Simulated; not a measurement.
# MnCr2Se4: which magnetic order is lowest, part 2 of 2

Aim: find out whether MnCr2Se4 carries moments, and which collinear order costs least.

Plane-wave spin-polarised DFT; first run at PBEsol with U = 3.5 eV on Cr d and U = 4 eV on Mn d; each input names its own settings.

So far, largest site moment (μB): step 2 (run 1 (ferro +++), PBEsol (U 3.5 eV)) 4.37; step 3 (start 2: ferri +−−, PBEsol (U 4 eV)) 4.44; step 4 (run 3 (antiferro q=(0,0,1/2) +−+−−+), PBEsol (U 4 eV)) 4.40.

### Step 5. Order 4, typed as antiferro q=(0,1/2,1/2) +−+−+−

Level of this step: PBEsol with U = 4 eV on Mn d and U = 3.5 eV on Cr d; plane-wave spin-polarised DFT, collinear, default PAW files, self-consistent single point.

A self-consistent run from these starting moments shows which magnetic state they lead to.

To compare like with like, the orbital state of the lowest run so far is carried over.

This order needs a doubled cell of 14 atoms.

This run holds the same structure in another cell (b 7.124 → 14.249 Å, c 12.827 → 7.131 Å, α 116.7 → 53.5°, β 116.7 → 62.6°).

The input, input.yaml:

```yaml
crystal:
  lattice:
    - [6.8792056899, -1.85261741, 0.0]
    - [13.7584113798, 3.70523482, 0.0]
    - [3.8965011918, 1.85261741, 5.6778342063]
  atoms:
    - { symbol: Mn, position: [0.0, 0.0, 0.0], spin: 4.5 }
    - { symbol: Mn, position: [0.0, 0.5, 0.0], spin: -4.5 }
    - { symbol: Cr, position: [0.25830877, 0.993916055, 0.27047666], spin: 3.0 }
    - { symbol: Cr, position: [0.25830877, 0.493916055, 0.27047666], spin: -3.0 }
    - { symbol: Cr, position: [0.74169123, 0.006083945, 0.72952334], spin: 3.0 }
    - { symbol: Cr, position: [0.74169123, 0.506083945, 0.72952334], spin: -3.0 }
    - { symbol: Se, position: [0.13096402, 0.836403235, 0.45815755] }
    - { symbol: Se, position: [0.13096402, 0.336403235, 0.45815755] }
    - { symbol: Se, position: [0.86903598, 0.163596765, 0.54184245] }
    - { symbol: Se, position: [0.86903598, 0.663596765, 0.54184245] }
    - { symbol: Se, position: [0.36324447, 0.169222005, 0.02480046] }
    - { symbol: Se, position: [0.36324447, 0.669222005, 0.02480046] }
    - { symbol: Se, position: [0.63675553, 0.830777995, 0.97519954] }
    - { symbol: Se, position: [0.63675553, 0.330777995, 0.97519954] }
magnetization:
  spin_polarized: true
kpoints:
  mp_grid: { grid: [6, 4, 4] }
hamiltonian:
  xc: pbesol
  hubbard:
    occupation_matrices:
      a0_more:
        matrix:
          - [0.9788, 0.0049, 0.0, 0.0008, 0.0]
          - [0.0049, 0.994, 0.0, -0.0012, 0.0]
          - [0.0, 0.0, 0.9941, 0.0, -0.0007]
          - [0.0008, -0.0012, 0.0, 0.9968, 0.0]
          - [0.0, 0.0, -0.0007, 0.0, 0.9837]
      a0_less:
        matrix:
          - [0.1397, -0.0224, 0.0, -0.0033, 0.0]
          - [-0.0224, 0.0437, 0.0, -0.0089, 0.0]
          - [0.0, 0.0, 0.0293, 0.0, 0.0082]
          - [-0.0033, -0.0089, 0.0, 0.0314, 0.0]
          - [0.0, 0.0, 0.0082, 0.0, 0.1309]
      a1_more:
        matrix:
          - [0.9706, 0.0545, 0.0, 0.0549, 0.0]
          - [0.0545, 0.8161, 0.0, -0.1723, 0.0]
          - [0.0, 0.0, 0.6921, 0.0, 0.1548]
          - [0.0549, -0.1723, 0.0, 0.8144, 0.0]
          - [0.0, 0.0, 0.1548, 0.0, 0.9073]
      a1_less:
        matrix:
          - [0.0531, -0.0196, 0.0, -0.0214, 0.0]
          - [-0.0196, 0.1237, 0.0, 0.0723, 0.0]
          - [0.0, 0.0, 0.1715, 0.0, -0.06]
          - [-0.0214, 0.0723, 0.0, 0.1251, 0.0]
          - [0.0, 0.0, -0.06, 0.0, 0.0796]
      a2_more:
        matrix:
          - [0.9706, 0.0545, 0.0, 0.0549, 0.0]
          - [0.0545, 0.8161, 0.0, -0.1723, 0.0]
          - [0.0, 0.0, 0.6921, 0.0, 0.1548]
          - [0.0549, -0.1723, 0.0, 0.8144, 0.0]
          - [0.0, 0.0, 0.1548, 0.0, 0.9073]
      a2_less:
        matrix:
          - [0.0531, -0.0196, 0.0, -0.0214, 0.0]
          - [-0.0196, 0.1237, 0.0, 0.0723, 0.0]
          - [0.0, 0.0, 0.1715, 0.0, -0.06]
          - [-0.0214, 0.0723, 0.0, 0.1251, 0.0]
          - [0.0, 0.0, -0.06, 0.0, 0.0796]
    sites:
      - { site: 0, l: d, u_eff: 4.0, starting_ns: [{ spin: up, occupation_matrix: a0_more }, { spin: down, occupation_matrix: a0_less }] }
      - { site: 1, l: d, u_eff: 4.0, starting_ns: [{ spin: up, occupation_matrix: a0_less }, { spin: down, occupation_matrix: a0_more }] }
      - { site: 2, l: d, u_eff: 3.5, starting_ns: [{ spin: up, occupation_matrix: a1_more }, { spin: down, occupation_matrix: a1_less }] }
      - { site: 3, l: d, u_eff: 3.5, starting_ns: [{ spin: up, occupation_matrix: a1_less }, { spin: down, occupation_matrix: a1_more }] }
      - { site: 4, l: d, u_eff: 3.5, starting_ns: [{ spin: up, occupation_matrix: a2_more }, { spin: down, occupation_matrix: a2_less }] }
      - { site: 5, l: d, u_eff: 3.5, starting_ns: [{ spin: up, occupation_matrix: a2_less }, { spin: down, occupation_matrix: a2_more }] }
    projectors: ortho-atomic
scf:
  occupations: { method: fermi_dirac, width: 0.05 }
  lower_state_search: "off"
checkpoint:
  write: ground.run
  compress: false
  write_wavefunctions: false
  write_every: 100000
```

Launch:

```console
$ dft run input.yaml --threads 4 --pin off --max-ram 8192MiB --backend cpu --events-out ev --progress --plain --runs-dir out
```

Numbers of over 12 decimals in the logs are rounded to 6 here.

Log:

```text
[...]
Crystal: 14 atoms, lattice volume = 289.445 Å³
Basis set: ecut = 420 eV, 5659 PW (Γ)
Bands: 141, of which v1, the nominal top of the filled ones, is band 107 counted from 1 (106 counted from 0)
Symmetry: 2 space group operations
[...]
k-points: 52 of 96
[...]
Starting moments: Σ|m| = 21 μB on 6 of 14 sites
[...]
Free energy (F): -64523.621102 eV
[...]
Internal energy: -64523.620379 eV  (E = F + TS)
E sigma→0 (E₀):  -64523.620741 eV
Entropy (-TS):   -0.000723 eV (-0.052 meV/atom)
Fermi energy:    9.981513 eV
[...]
--- Specified on-site occupations, and those of the state reported ---
  electrons in the specified blocks: 29.6588 specified, 29.6163 found
[...]
and 4 further, of a largest change up to 0.0105
Occupation matrices written to <dir>
[key lines of the parts left out:]
SCF converged after 16 iterations
Magnetization: 0.0000 μB (107.0000 up, 107.0000 down)
```

Elapsed: 49 s, on 4 threads of Arm Neoverse V2, shared host; peak memory 3.4 GiB.

The run ends antiferromagnetic, with moments up to 4.41 μB, 36.9 meV an atom above the first run in free energy.

### Step 6. The states side by side

Lowest of the starts tried; no proof of the ground state. Ranking, by row:

| typed order | final state | order kept | energy over the lowest (meV an atom) | energy (meV a magnetic atom) | largest moment (μB) | net moment (μB a cell) | atoms |
| --- | --- | --- | --- | --- | --- | --- | --- |
| ferro +++ | ferromagnetic | yes | 0 | 0 | 4.375 | 11 | 7 |
| antiferro q=(0,0,1/2) +-+--+ | antiferromagnetic | yes | 23.68 | 55.25 | 4.396 | 0 | 14 |
| ferri +-- | ferrimagnetic | yes | 31.7 | 73.97 | 4.441 | -1.016 | 7 |
| antiferro q=(0,1/2,1/2) +-+-+- | antiferromagnetic | yes | 36.95 | 86.21 | 4.406 | 0 | 14 |

### Step 7. Summary of results

```
lowest state found                : ferromagnetic (typed ferro +++)
largest site moment in that state : 4.37 μB
net moment a cell in that state   : 11 μB
next state                        : antiferromagnetic, 55.3 meV a magnetic atom higher
```

**Reading.** Of the runs that finished, the ferromagnetic state from the start «ferro +++» lies lowest, with moments up to 4.37 μB, 55 meV a magnetic atom below the next, an antiferromagnetic state. The moments on Mn and Cr change by no more than 5 % between the orders, so they keep their size.

To bear in mind: The k meshes of the cells are not all equivalent, which blurs small differences. Only free energies at a smearing of 0.05 eV are compared; with states at the Fermi level the differences shift at zero width. Only 4 distinct end states were reached, which is no proof of the ground state: further patterns and wavevectors are not in the ranking. The cell is a computed entry of a database, at its computed volume; whether it is the phase that this substance takes at low temperature was not checked, so the results belong to this structure alone. This state has no gap, for one spin at least. Whether the real crystal is a metal was not checked: correlation or a distortion that this level or cell lacks can open a gap in such compounds, and a U can create order in a metal.

[Logs and program files are shortened in this print: banners, set-up blocks, solver, clock and traceback lines can be left out without a mark of their own.]

[Logs are printed without paths, hosts, clocks, repeated set-up lines and the standing remarks that a program may print on its own settings, such as how far it seeks lower states.]

[Hosts, paths, dates, database ids (printed as entryN), source tags and the programs' standing remarks are cut or masked in the printed files.]

[Where a cell is said to come from a database of computed structures, the database is the Materials Project.]
